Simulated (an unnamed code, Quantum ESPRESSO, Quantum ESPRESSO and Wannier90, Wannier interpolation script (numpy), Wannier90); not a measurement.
**NiPt: intrinsic Hall effects**

How large a transverse current does the Berry curvature of NiPt drive, and how does it follow the filling?

Method: PBE, plane waves, spinors with spin–orbit coupling; Wannier interpolation, in Quantum ESPRESSO and Wannier90.

Report form: the programs' logs are mostly left out.

### 1. Set-up

It takes space group R-3m (No. 166, trigonal). The conventional cell has a = 2.707 Å, b = 2.707 Å, c = 12.689 Å, α = 90.00°, β = 90.00°, γ = 120.00°. Nearest to Ni lie 6 Pt at 2.63 Å and 6 Ni at 2.71 Å. Nearest to Pt lie 6 Ni at 2.63 Å and 6 Pt at 2.71 Å. Farther neighbours are not listed.

The cell is taken from the Materials Project. The cell comes from a database of computed structures and need not be a phase that has been made.

### 2. Self-consistent run

Without spin–orbit coupling the anomalous Hall conductivity of a collinear magnet vanishes, so the run uses two-component states. It also sets the energy scale for the windows of the Wannier step. With the coupling on, the direction of the moments lowers the symmetry and decides which components may be finite.

Starting order: parallel moments, majority spin along (0.00, 0.00, 1.00).

File scf.in:

```
&control
  calculation = 'scf', prefix = 'w', outdir = './tmp', pseudo_dir = './pseudo'
/
&system
  ibrav = 0, nat = 2, ntyp = 2
  ecutwfc = 83
  occupations = 'smearing', smearing = 'fd', degauss = 0.003675
  nbnd = 55
  noncolin = .true., lspinorb = .true.
  starting_magnetization(1) = 0.083, angle1(1) = 0.0000, angle2(1) = 0.0000
/
&electrons
  conv_thr = 1e-09, mixing_beta = 0.2, mixing_mode = 'TF', electron_maxstep = 100
/
CELL_PARAMETERS angstrom
 1.35359984 0.78150123 4.22964535
 -1.35359984 0.78150123 4.22964535
 0.00000000 -1.56300247 4.22964535
ATOMIC_SPECIES
 Ni 1.0 Ni.upf
 Pt 1.0 Pt.upf
ATOMIC_POSITIONS crystal
 Ni 0.00000000 0.00000000 0.00000000
 Pt 0.50000000 0.50000000 0.50000000
K_POINTS automatic
 9 9 9 0 0 0
```

Launch:

```sh
> OMP_NUM_THREADS=1 mpirun -n 4 pw.x -nk 4 -in scf.in > scf.out
```

Run time: 6 min. Hardware: 4 MPI ranks of Arm Neoverse V1, shared host; 24 min of CPU time.

Numbers from this step:

```
Fermi energy           : 20.76 eV
magnetization          : 0, 0, 0.95 μB
absolute magnetization : 1.07 μB
```

Spin moment in the sphere by atom:

```
atom  x (μB)  y (μB)  z (μB)   size
 Ni1   0.000   0.000   0.788  0.788
 Pt2   0.000   0.000   0.212  0.212
```

The run ends ferromagnetic, in the typed pattern.

### 3. Reference path

A path that lies mostly off the mesh serves as the test of the interpolation.

File bands.in:

```
&control
  calculation = 'bands', prefix = 'w', outdir = './tmp', pseudo_dir = './pseudo', verbosity = 'low'
/
&system
  ibrav = 0, nat = 2, ntyp = 2
  ecutwfc = 83
  occupations = 'smearing', smearing = 'fd', degauss = 0.003675
  nbnd = 55
  noncolin = .true., lspinorb = .true.
  starting_magnetization(1) = 0.083, angle1(1) = 0.0000, angle2(1) = 0.0000
/
&electrons
  conv_thr = 1e-09, mixing_beta = 0.2, mixing_mode = 'TF', electron_maxstep = 100, diago_full_acc = .true.
/
CELL_PARAMETERS angstrom
 1.35359984 0.78150123 4.22964535
 -1.35359984 0.78150123 4.22964535
 0.00000000 -1.56300247 4.22964535
ATOMIC_SPECIES
 Ni 1.0 Ni.upf
 Pt 1.0 Pt.upf
ATOMIC_POSITIONS crystal
 Ni 0.00000000 0.00000000 0.00000000
 Pt 0.50000000 0.50000000 0.50000000
K_POINTS crystal_b
6
 0.00000000 0.00000000 0.00000000 10
 0.50000000 0.50000000 0.50000000 10
 0.81057397 0.18942603 0.50000000 10
 0.50000000 -0.18942603 0.18942603 10
 0.50000000 0.00000000 -0.00000000 10
 0.00000000 0.00000000 0.00000000 10
```

Launch:

```sh
> OMP_NUM_THREADS=1 mpirun -n 4 pw.x -nk 4 -in bands.in > bands.out
```

Run time: 90 s. Hardware: 4 MPI ranks.

### 4. States on the Wannier mesh

This interface needs every point of a uniform mesh, without symmetry, and many empty states for the outer window.

File nscf.in:

```
&control
  calculation = 'nscf', prefix = 'w', outdir = './tmp', pseudo_dir = './pseudo', verbosity = 'low'
/
&system
  ibrav = 0, nat = 2, ntyp = 2
  ecutwfc = 83
  occupations = 'smearing', smearing = 'fd', degauss = 0.003675
  nbnd = 90
  noncolin = .true., lspinorb = .true.
  starting_magnetization(1) = 0.083, angle1(1) = 0.0000, angle2(1) = 0.0000
  nosym = .true., noinv = .true.
/
&electrons
  conv_thr = 1e-09, mixing_beta = 0.2, mixing_mode = 'TF', electron_maxstep = 100, diago_full_acc = .true.
/
CELL_PARAMETERS angstrom
 1.35359984 0.78150123 4.22964535
 -1.35359984 0.78150123 4.22964535
 0.00000000 -1.56300247 4.22964535
ATOMIC_SPECIES
 Ni 1.0 Ni.upf
 Pt 1.0 Pt.upf
ATOMIC_POSITIONS crystal
 Ni 0.00000000 0.00000000 0.00000000
 Pt 0.50000000 0.50000000 0.50000000
K_POINTS crystal
216
 0.0000000000 0.0000000000 0.0000000000 0.00462963
 0.0000000000 0.0000000000 0.1666666667 0.00462963
 0.0000000000 0.0000000000 0.3333333333 0.00462963
 ... (the rest of the uniform mesh)
```

Launch:

```sh
> OMP_NUM_THREADS=1 mpirun -n 4 pw.x -nk 4 -in nscf.in > nscf.out
```

It took 12 min on 4 MPI ranks; 47 min of CPU time.

### 5. Overlaps, projections and spin matrices

Overlaps between neighbouring points give spreads and the position operator; the spin matrices serve the spin current.

File pw2wan.in:

```
&inputpp
  outdir = './tmp', prefix = 'w', seedname = 'w'
  write_mmn = .true., write_amn = .true., write_spn = .true., spn_formatted = .true.
/
```

Launch:

```sh
> OMP_NUM_THREADS=1 mpirun -n 4 pw2wannier90.x -in pw2wan.in > pw2wannier90.out
```

Run time: 1.9 min. Hardware: 4 MPI ranks; 7.5 min of CPU time.

### 6. Wannier90

The subspace is chosen for smoothness across the zone with the frozen states kept; with no localisation steps the functions are the projections of the trial orbitals on that subspace.

File w.win:

```
num_wann = 36
num_bands = 74
exclude_bands = 1-16
dis_win_max = 67.02
dis_froz_max = 23.76
dis_num_iter = 100
dis_conv_tol = 1e-7
dis_mix_ratio = 0.8
num_iter = 0
conv_tol = 1e-6
conv_window = 4
num_print_cycles = 50
guiding_centres = true
spinors = true
spn_formatted = true
write_u_matrices = true
begin projections
f=0.000000,0.000000,0.000000:s;p;d
f=0.500000,0.500000,0.500000:s;p;d
end projections
begin unit_cell_cart
ang
 1.35359984 0.78150123 4.22964535
 -1.35359984 0.78150123 4.22964535
 0.00000000 -1.56300247 4.22964535
end unit_cell_cart
begin atoms_frac
Ni 0.00000000 0.00000000 0.00000000
Pt 0.50000000 0.50000000 0.50000000
end atoms_frac
mp_grid = 6 6 6
begin kpoints
 0.0000000000 0.0000000000 0.0000000000
 0.0000000000 0.0000000000 0.1666666667
 0.0000000000 0.0000000000 0.3333333333
 ... (the rest of the uniform mesh)
end kpoints
```

Launch:

```sh
> OMP_NUM_THREADS=1 mpirun -n 4 wannier90.x w > wannier90.out
```

Hardware: 4 MPI ranks.

This step gave:

```yaml
gauge_invariant_spread: 23.25 Å²
diagonal_spread: 6.66e-4 Å²
off_diagonal_spread: 18.51 Å²
total_spread: 41.76 Å²
```

### 7. Check of the interpolation

Before any sum the model is held against the path.

File w.win:

```
(the same file with)
geninterp = true
```

Launch:

```sh
> OMP_NUM_THREADS=1 postw90.x w > geninterp.out
```

Hardware: 1 MPI rank.

Wannier model against the run's bands. Electronic bands along the path, in eV, zero at the Fermi level; # counts the bands kept:

```
  point    #17    #18    #19    #20    #21    #22    #23    #24
      Γ  -0.77  -0.71  -0.56  -0.16  -0.15  -0.12   0.19   0.47
halfway  -1.38  -1.38  -0.88  -0.85  -0.84  -0.51  -0.16   0.08
      T  -1.45  -1.45  -1.24  -1.11  -1.03  -0.87  -0.65  -0.56
halfway  -1.22  -1.20  -0.87  -0.44  -0.22   0.26   0.47   0.73
     H2  -0.78  -0.49   0.00   0.18   4.75   4.86   4.91   5.04
halfway  -0.82  -0.54  -0.08   0.14   4.63   4.77   4.88   4.96
     H0  -0.78  -0.49   0.00   0.18   4.75   4.86   4.91   5.04
halfway  -0.83  -0.77  -0.14   0.02   3.22   3.46   3.80   3.90
      L  -0.81   0.06   0.22   0.35   1.38   1.85   3.63   3.70
halfway  -1.39  -1.03  -0.85  -0.81  -0.43  -0.04   4.14   4.43
      Γ  -0.77  -0.71  -0.56  -0.16  -0.15  -0.12   0.19   0.47
```

The same for DFT:

```
point    #17    #18    #19    #20    #21    #22    #23    #24
    Γ  -0.77  -0.71  -0.56  -0.16  -0.15  -0.12   0.19   0.47
    T  -1.45  -1.45  -1.24  -1.11  -1.03  -0.87  -0.65  -0.56
   H2  -0.79  -0.49   0.00   0.18   4.12   4.31   4.46   4.64
   H0  -0.79  -0.49   0.00   0.18   4.12   4.31   4.46   4.64
    L  -0.81   0.06   0.22   0.35   1.38   1.85   3.45   3.52
    Γ  -0.77  -0.71  -0.56  -0.16  -0.15  -0.12   0.19   0.47
```

This step gave:

* miss along the path near the Fermi energy, r.m.s.: 0.0056 eV
* miss along the path near the Fermi energy, largest: 0.076 eV

### 8. Hall conductivity by postw90

postw90 sums the same curvature point by point at zero temperature, here on a coarse mesh as a check of size and sign.

File w.win:

```
(the same file with)
berry = true
berry_task = ahc
berry_kmesh = 18 18 18
berry_curv_adpt_kmesh = 5
berry_curv_adpt_kmesh_thresh = 50
fermi_energy_min = 19.7640
fermi_energy_max = 21.7640
fermi_energy_step = 0.1
```

Launch:

```sh
> OMP_NUM_THREADS=1 mpirun -n 4 postw90.x w > ahc.out
```

T = 0 K, mesh [18, 18, 18]. The anomalous Hall conductivity, xy by shift of the Fermi energy, zero at the Fermi energy typed for the model:

```
shift of the Fermi energy (eV)  anomalous Hall conductivity, xy (S/cm)
                        -1.000                                    -978
                        -0.900                                   -1314
                        -0.800                                   -2147
                        -0.700                                   -1432
                        -0.600                                    -888
                        -0.500                                   -1226
                        -0.400                                    -935
                        -0.300                                    -810
                        -0.200                                   -10.3
                        -0.100                                    29.4
                         0.000                                     259
                         0.100                                     330
                         0.200                                     608
                         0.300                                     522
                         0.400                                     356
                         0.500                                     292
                         0.600                                     496
                         0.700                                     491
                         0.800                                     519
                         0.900                                     386
                         1.000                                     240
```

The scan is centred on the Fermi energy typed for the model. At zero temperature and on this coarse mesh it is a rough check: at zero shift it gives (0, 0, 259) S/cm, and the dense sum at 300 K, made further on, gives (0, 0, 228).

[end of part 1 of 2]

[Logs and program files are shortened in this print: banners, set-up blocks, solver, clock and traceback lines can be left out without a mark of their own.]

[Logs are printed without paths, hosts, clocks, repeated set-up lines and the standing remarks that a program may print on its own settings, such as how far it seeks lower states.]

[Hosts, paths, dates, database ids (printed as entryN), source tags and the programs' standing remarks are cut or masked in the printed files.]

[Where a cell is said to come from a database of computed structures, the database is the Materials Project.]

[Lattice constants of own cells that a recipe calls measured were typed without a cited source.]

[This study's Quantum ESPRESSO runs used version 7.5.]
